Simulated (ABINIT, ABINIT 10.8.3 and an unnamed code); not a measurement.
# Do two plane-wave codes agree on LiBr (P6_3mc)?

Aim: repeat a many-body step on LiBr (P6_3mc) in a second program.

Program: ABINIT 10.8.3 and the unnamed code. Level of theory: LDA and many-body steps on it, plane waves. Results are calculated unless marked as measured.

### Step 1. Set-up

The structure is hexagonal, space group P6_3mc (No. 186). The conventional cell has a = 4.140 Å, b = 4.140 Å, c = 6.693 Å, α = 90.00°, β = 90.00°, γ = 120.00°. Nearest to Li lie 4 Br at 2.52 to 2.54 Å. Nearest to Br lie 4 Li at 2.52 to 2.54 Å. Farther neighbours and most contacts between anions are not listed.

As a file:

```cif
data_structure
_symmetry_space_group_name_H-M 'P6_3mc'
_symmetry_Int_Tables_number 186
_cell_length_a 4.1399
_cell_length_b 4.1399
_cell_length_c 6.6933
_cell_angle_alpha 90.000
_cell_angle_beta 90.000
_cell_angle_gamma 120.000
_cell_volume 99.34
loop_
_atom_site_label
_atom_site_type_symbol
_atom_site_symmetry_multiplicity
_atom_site_Wyckoff_symbol
_atom_site_fract_x
_atom_site_fract_y
_atom_site_fract_z
_atom_site_occupancy
Li1 Li 2 b 0.66667 0.33333 0.87688 1
Br1 Br 2 b 0.66667 0.33333 0.49812 1
```

The cell and positions are those that the Materials Project relaxed with its own functionals (PBE, PBE+U or r2SCAN), kept fixed. This is not the form that LiBr usually takes at ambient conditions.

### Step 2. Empty states on the mesh, 3×3×2 mesh, 187 bands

This step: ABINIT 10.8.3; DFT, LDA, plane waves, norm-conserving pseudopotentials.

The sums over transitions need many empty states on a uniform mesh; this step solves for them.

run.abi

```
acell 3*1.0 Angstrom
rprim 
  4.139870978409 -0.000000000002 0.000000000000
  -2.069935489203 3.585233435693 0.000000000000
  0.000000000000 0.000000000000 6.693291490000
ntypat 2
znucl 3 35
natom 4
typat 1 1 2 2
xred 
  0.666666666667 0.333333333333 0.876875240000
  0.333333333333 0.666666666667 0.376875240000
  0.666666666667 0.333333333333 0.498122760000
  0.333333333333 0.666666666667 0.998122760000
pp_dirpath "pseudos"
pseudos "Li.upf, Br.upf"
ecut 33
ngkpt 3 3 2
nshiftk 1
shiftk 0 0 0
kptopt 1
chksymbreak 0
iscf -2
irdden 1
istwfk *1
nband 187
nbdbuf 16
tolwfr 1e-09
nstep 60
prtvol 0
indata_prefix "in"
outdata_prefix "out"
tmpdata_prefix "tmp"
```

Command:

```bash
OMP_NUM_THREADS=1 mpirun -n 4 abinit run.abi > log
```

Numbers of over 12 decimals in the logs are rounded to 6 here.

The log of the run:

```text
.Version 10.8.3 of ABINIT. v10.8.2 released Aug 2026.

 Symmetries : space group P6_3 m c (#186); Bravais hP (primitive hexag.)
[... echo of the input left out ...]
== DATASET  1 ==================================================================
-   mpi_nproc: 4, omp_nthreads: 1 (-1 if OMP is not activated)

--- !DatasetInfo
iteration_state: {dtset: 1, }
dimensions: {natom: 4, nkpt: 6, mband: 187, nsppol: 1, nspinor: 1, nspden: 1, mpw: 6102, }
cutoff_energies: {ecut:  33.0, pawecutdg:  -1.0, }
[...]
2.86863    2.86921    2.86921    2.89306    2.89423    2.89710    2.91231    2.91231
   2.91816    2.91816    2.92679    2.92679    2.95209    2.96328    2.96329    2.96652
   2.97762    2.98214    3.01184
 prteigrs : prtvol=0 or 1, do not print more k-points.

== END DATASET(S) ==============================================================
================================================================================

 -outvars: echo values of variables after computation  --------
            nband         187
             nkpt           6
          spgroup         186
 [... the other variables as echoed above ...]

 Calculation completed.
```

Wall time 96 s (4 MPI ranks of Arm Neoverse V1, shared host); peak memory 0.42 GiB; 6.4 min of CPU time.

This step gave:

```
gap                                                           : 4.634 eV
k of the valence top                                          : 0, 0, 0
k of the conduction bottom                                    : 0, 0, 0
least direct gap                                              : 4.634 eV
k points computed                                             : 6
lowest point of the top converged band, above the valence top : 75.5236 eV
```

On this mesh the gap is 4.634 eV.

The density comes from a self-consistent run that is not shown.

### Step 3. Screening, 3×3×2 mesh, 75 bands, screening to 114.3 eV

The RPA dielectric matrix is built and inverted for each q.

This step: RPA screening on LDA, plane waves, norm-conserving pseudopotentials.

Changes to run.abi since step 2:

```diff
@@ -22,10 +22,11 @@
 chksymbreak 0
-iscf -2
-irdden 1
 istwfk *1
-nband 187
-nbdbuf 16
-tolwfr 1e-09
-nstep 60
-prtvol 0
+occopt 1
+irdwfk 1
+optdriver 3
+nband 75
+ecuteps 4.2
+inclvkb 2
+awtr 1
+symchi 1
 indata_prefix "in"
```

The log of the run:

```text
.Version 10.8.3 of ABINIT. v10.8.2 released Aug 2026.

 Symmetries : space group P6_3 m c (#186); Bravais hP (primitive hexag.)
[... echo of the input left out ...]
== DATASET  1 ==================================================================
-   mpi_nproc: 4, omp_nthreads: 1 (-1 if OMP is not activated)

--- !DatasetInfo
iteration_state: {dtset: 1, }
dimensions: {natom: 4, nkpt: 6, mband: 75, nsppol: 1, nspinor: 1, nspden: 1, mpw: 6102, }
cutoff_energies: {ecut:  33.0, pawecutdg:  -1.0, }
electrons: {nelect:   2.00000000E+01, charge:   0.00000000E+00, occopt:   1.00000000E+00, tsmear:   1.00000000E-02, }

 SCREENING: Calculation of the susceptibility and dielectric matrices

 Based on a program developped by R.W. Godby, V. Olevano, G. Onida, and L. Reining.
 Incorporated in ABINIT by V. Olevano, G.-M. Rignanese, and M. Torrent.
.Using double precision arithmetic ; gwpc =  8

[... cell and pseudopotentials left out ...]
--------------------------------------------------------------------------------

 ==== K-mesh for the wavefunctions ====
 Number of points in the irreducible wedge :     6
[... list of points left out ...]
 Together with 12 symmetry operations and time-reversal symmetry
 yields    18 points in the full Brillouin Zone.

 ==== Q-mesh for the screening function ====
 Number of points in the irreducible wedge :     6
[... list of points left out ...]
 Together with 12 symmetry operations and time-reversal symmetry
 yields    18 points in the full Brillouin Zone.

 setmesh: FFT mesh size selected  =    25x   25x   48
          total number of points  =        30000

 vcoul_init : cutoff-mode = AUXILIARY_FUNCTION
 q-points for optical limit:   1
     1)      0.000010    0.000020    0.000030

- screening: taking advantage of time-reversal symmetry
- Maximum band index for partially occupied states nbvw = 10
- Remaining bands to be divided among processors   nbcw = 65
- Number of bands treated by each node ~16

 Number of electrons calculated from density =   20.0000; Expected =   20.0000
 average of density, n =  0.029832
 r_s =    2.0002
 omega_plasma =   16.6610 [eV]

 calculating chi0 at frequencies [eV] :
  1    0.000000E+00    0.000000E+00
  2    0.000000E+00    1.666097E+01

--------------------------------------------------------------------------------
  q-point number  1        q = ( 0.000000, 0.000000, 0.000000) [r.l.u.]
--------------------------------------------------------------------------------
[... chi0 elements left out ...]
 For q-point:  0.000010 0.000020 0.000030
  dielectric constant =   2.8127
  dielectric constant without local fields =   3.3647

  Average fulfillment of the sum rule on Im[epsilon] for q-point    1 :     69.30  [%]
[... wings left out ...]
  q-point number  2        q = ( 0.333333, 0.000000, 0.000000) [r.l.u.]
--------------------------------------------------------------------------------
[... chi0 elements left out ...]
  Average fulfillment of the sum rule on Im[epsilon] for q-point    2 :     75.46  [%]

 [... 4 further q-points ...]
```

It took 10 s on 4 MPI ranks; peak memory 0.71 GiB; 42 s of CPU time.

This step gave:

- ε∞ with local fields, on this mesh, along the program's q direction: 2.813
- the same without local fields: 3.365
- plasma frequency: 16.66 eV
- plane waves in the screening matrix: 287

Local fields lower ε∞ by 16 %. On a Γ-centred mesh this coarse the value itself is usually too large, while a short band sum pulls it down.

### Step 4. ABINIT, norm-conserving, Godby-Needs plasmon pole

The self-energy is evaluated for the states that the input lists, and the levels follow from it, in one-shot runs by the linearised quasiparticle equation.

This step: G0W0 on LDA, plane waves, norm-conserving pseudopotentials.

Changes to run.abi since step 3:

```diff
@@ -25,8 +25,15 @@
 irdwfk 1
-optdriver 3
+optdriver 4
 nband 75
+gwcalctyp 0
+ecutsigx 33
+symsigma 1
+nkptgw 1
+kptgw 
+  0.0000000000 0.0000000000 0.0000000000
+bdgw 
+  8 12
 ecuteps 4.2
-inclvkb 2
-awtr 1
-symchi 1
+irdscr 1
+ppmodel 1
 indata_prefix "in"
```

The log of the run:

```text
.Version 10.8.3 of ABINIT. v10.8.2 released Aug 2026.

 Symmetries : space group P6_3 m c (#186); Bravais hP (primitive hexag.)
[... echo of the input left out ...]
== DATASET  1 ==================================================================
-   mpi_nproc: 4, omp_nthreads: 1 (-1 if OMP is not activated)

--- !DatasetInfo
iteration_state: {dtset: 1, }
dimensions: {natom: 4, nkpt: 6, mband: 75, nsppol: 1, nspinor: 1, nspden: 1, mpw: 6102, }
cutoff_energies: {ecut:  33.0, pawecutdg:  -1.0, }
electrons: {nelect:   2.00000000E+01, charge:   0.00000000E+00, occopt:   1.00000000E+00, tsmear:   1.00000000E-02, }

 SIGMA: Calculation of the GW corrections

 Based on a program developped by R.W. Godby, V. Olevano, G. Onida, and L. Reining.
 Incorporated in ABINIT by V. Olevano, G.-M. Rignanese, and M. Torrent.
.Using double precision arithmetic ; gwpc =  8

[... cell and pseudopotentials left out ...]
--------------------------------------------------------------------------------

 ==== K-mesh for the wavefunctions ====
 Number of points in the irreducible wedge :     6
[... list of points left out ...]
 Together with 12 symmetry operations and time-reversal symmetry
 yields    18 points in the full Brillouin Zone.

 ==== Q-mesh for screening function ====
 Number of points in the irreducible wedge :     6
[... list of points left out ...]
 Together with 12 symmetry operations and time-reversal symmetry
 yields    18 points in the full Brillouin Zone.

 vcoul_init : cutoff-mode = AUXILIARY_FUNCTION
 q-points for optical limit:   1
     1)      0.000010    0.000020    0.000030
 setmesh: FFT mesh size selected  =    36x   36x   72
          total number of points  =        93312

 Number of electrons calculated from density =   20.0000; Expected =   20.0000
 average of density, n =  0.029832
 r_s =    2.0002
 omega_plasma =   16.6610 [eV]

 === KS Band Gaps ===
  >>>> For spin  1
   Minimum direct gap =   4.6339 [eV], located at k-point      :   0.0000  0.0000  0.0000
   Fundamental gap    =   4.6339 [eV], Top of valence bands at :   0.0000  0.0000  0.0000
                                       Bottom of conduction at :   0.0000  0.0000  0.0000
 SIGMA fundamental parameters:
 PLASMON POLE MODEL  1
 number of plane-waves for SigmaX                 6039
 number of plane-waves for SigmaC and W            287
 number of plane-waves for wavefunctions          6039
 number of bands                                    75
 number of independent spin polarizations            1
 number of spinorial components                      1
 number of k-points in IBZ                           6
 number of q-points in IBZ                           6
 number of symmetry operations                      12
 number of k-points in BZ                           18
 number of q-points in BZ                           18
 number of frequencies for dSigma/dE                 9
 frequency step for dSigma/dE [eV]                0.25
 number of omega for Sigma on real axis              0
 max omega for Sigma on real axis  [eV]           0.00
 zcut for avoiding poles [eV]                     0.10

 EPSILON^-1 parameters (SCR file):
 dimension of the eps^-1 matrix on file            287
 dimension of the eps^-1 matrix used               287
 number of plane-waves for wavefunctions          6039
 number of bands                                    75
 number of q-points in IBZ                           6
 number of frequencies                               2
 number of real frequencies                          1
 number of imag frequencies                          1

 matrix elements of self-energy operator (all in [eV])

 Perturbative Calculation

--- !SelfEnergy_ee
iteration_state: {dtset: 1, }
kpoint     : [   0.000,    0.000,    0.000, ]
spin       : 1
KS_gap     :    4.634
QP_gap     :    7.051
Delta_QP_KS:    2.417
data: !SigmaeeData |
     Band     E0 <VxcDFT>   SigX SigC(E0)      Z dSigC/dE  Sig(E)    E-E0       E
        8  -1.089 -12.919 -16.584   2.154   0.814  -0.228 -14.149  -1.230  -2.319
        9  -1.089 -12.919 -16.584   2.154   0.814  -0.228 -14.149  -1.230  -2.319
       10  -1.047 -12.934 -16.521   2.105   0.815  -0.228 -14.141  -1.207  -2.254
       11   3.587  -7.533  -3.325  -2.790   0.853  -0.173  -6.323   1.210   4.796
       12   5.619  -8.015  -3.455  -2.894   0.848  -0.179  -6.603   1.412   7.031

== END DATASET(S) ==============================================================
================================================================================

 -outvars: echo values of variables after computation  --------
           etotal      0.0000000000E+00
            nband          75
             nkpt           6
          spgroup         186
 [... the other variables as echoed above ...]

 Calculation completed.
```

Run time: 4.8 s. Hardware: 4 MPI ranks; peak memory 0.63 GiB.

This step gave:

| Property | Result |
| --- | --- |
| G0W0 gap on the points computed | 7.050 eV |
| starting gap on the mesh | 4.634 eV |
| k of the valence top | 0, 0, 0 |
| k of the conduction bottom | 0, 0, 0 |
| Z at the valence top | 0.815 |
| Z at the conduction bottom | 0.853 |
| least direct G0W0 gap on the computed points | 7.050 eV |

The gap on the mesh goes from 4.63 eV to 7.05 eV, a correction of +2.42 eV.

### Step 5. Screening, 3×3×2 mesh, 75 bands, screening to 114.3 eV

This step: RPA screening on LDA, plane waves, norm-conserving pseudopotentials.

Changes to run.abi since step 4:

```diff
@@ -25,15 +25,14 @@
 irdwfk 1
-optdriver 4
+optdriver 3
 nband 75
-gwcalctyp 0
-ecutsigx 33
-symsigma 1
-nkptgw 1
-kptgw 
-  0.0000000000 0.0000000000 0.0000000000
-bdgw 
-  8 12
 ecuteps 4.2
-irdscr 1
-ppmodel 1
+inclvkb 2
+awtr 1
+symchi 1
+gwcalctyp 2
+nfreqre 16
+freqremax 40 eV
+nfreqim 8
+spmeth 1
+nomegasf 120
 indata_prefix "in"
```

The log of the run:

```text
.Version 10.8.3 of ABINIT. v10.8.2 released Aug 2026.

 Symmetries : space group P6_3 m c (#186); Bravais hP (primitive hexag.)
[... echo of the input left out ...]
== DATASET  1 ==================================================================
-   mpi_nproc: 4, omp_nthreads: 1 (-1 if OMP is not activated)

--- !DatasetInfo
iteration_state: {dtset: 1, }
dimensions: {natom: 4, nkpt: 6, mband: 75, nsppol: 1, nspinor: 1, nspden: 1, mpw: 6102, }
cutoff_energies: {ecut:  33.0, pawecutdg:  -1.0, }
electrons: {nelect:   2.00000000E+01, charge:   0.00000000E+00, occopt:   1.00000000E+00, tsmear:   1.00000000E-02, }

 SCREENING: Calculation of the susceptibility and dielectric matrices

 Based on a program developped by R.W. Godby, V. Olevano, G. Onida, and L. Reining.
 Incorporated in ABINIT by V. Olevano, G.-M. Rignanese, and M. Torrent.
.Using double precision arithmetic ; gwpc =  8

[... cell and pseudopotentials left out ...]
--------------------------------------------------------------------------------

 ==== K-mesh for the wavefunctions ====
 Number of points in the irreducible wedge :     6
[... list of points left out ...]
 Together with 12 symmetry operations and time-reversal symmetry
 yields    18 points in the full Brillouin Zone.

 ==== Q-mesh for the screening function ====
 Number of points in the irreducible wedge :     6
[... list of points left out ...]
 Together with 12 symmetry operations and time-reversal symmetry
 yields    18 points in the full Brillouin Zone.

 setmesh: FFT mesh size selected  =    25x   25x   48
          total number of points  =        30000

 vcoul_init : cutoff-mode = AUXILIARY_FUNCTION
 q-points for optical limit:   1
     1)      0.000010    0.000020    0.000030

- screening: taking advantage of time-reversal symmetry
- Maximum band index for partially occupied states nbvw = 10
- Remaining bands to be divided among processors   nbcw = 65
- Number of bands treated by each node ~16

 Number of electrons calculated from density =   20.0000; Expected =   20.0000
 average of density, n =  0.029832
 r_s =    2.0002
 omega_plasma =   16.6610 [eV]

 calculating chi0 at frequencies [eV] :
  1    0.000000E+00    0.000000E+00
  2    2.666667E+00    0.000000E+00
  3    5.333333E+00    0.000000E+00
[...]
23    0.000000E+00    4.243259E+01
 24    0.000000E+00    5.974555E+01

--------------------------------------------------------------------------------
  q-point number  1        q = ( 0.000000, 0.000000, 0.000000) [r.l.u.]
--------------------------------------------------------------------------------
[... chi0 elements left out ...]
  [... further frequencies ...]

 No. of calculated frequencies >  15, stop printing
 For q-point:  0.000010 0.000020 0.000030
  dielectric constant =   2.8212
  dielectric constant without local fields =   3.3750

  Average fulfillment of the sum rule on Im[epsilon] for q-point    1 :     69.30  [%]
[... wings left out ...]
  q-point number  2        q = ( 0.333333, 0.000000, 0.000000) [r.l.u.]
--------------------------------------------------------------------------------
[... chi0 elements left out ...]
  [... further frequencies ...]

 No. of calculated frequencies >  15, stop printing
  Average fulfillment of the sum rule on Im[epsilon] for q-point    2 :     75.47  [%]

 [... 4 further q-points ...]
```

Wall time 18 s (4 MPI ranks); peak memory 1.2 GiB; 70 s of CPU time.

Numbers from this step:

```yaml
eps_infinity_with_local_fields_on_this_mesh_along_the_program_s_q_direction: 2.821
the_same_without_local_fields: 3.375
plasma_frequency: 16.66 eV
plane_waves_in_the_screening_matrix: 287
```

(Part 1 of 2 ends here.)

[Paths, hosts, dates, memory and timing lines, banners, echoed tables and standing remarks are left out of the program output.]

[Logs are printed without paths, hosts, clocks, repeated set-up lines and the standing remarks that a program may print on its own settings, such as how far it seeks lower states.]

[Runs of the session that timed out or met a known fault of the program may be left out.]

[Hosts, paths, dates, database ids (printed as entryN), source tags and the programs' standing remarks are cut or masked in the printed files.]

[G0W0 gaps are taken among the corrected bands and points alone; a level outside them can change the order at an edge.]

[Where the unnamed code stands beside ABINIT at settings called matched, ABINIT's density can come from a denser mesh and the files from another edition; pairs whose starting gaps differed by over 0.03 eV were left out, so agreement reads better than it is.]
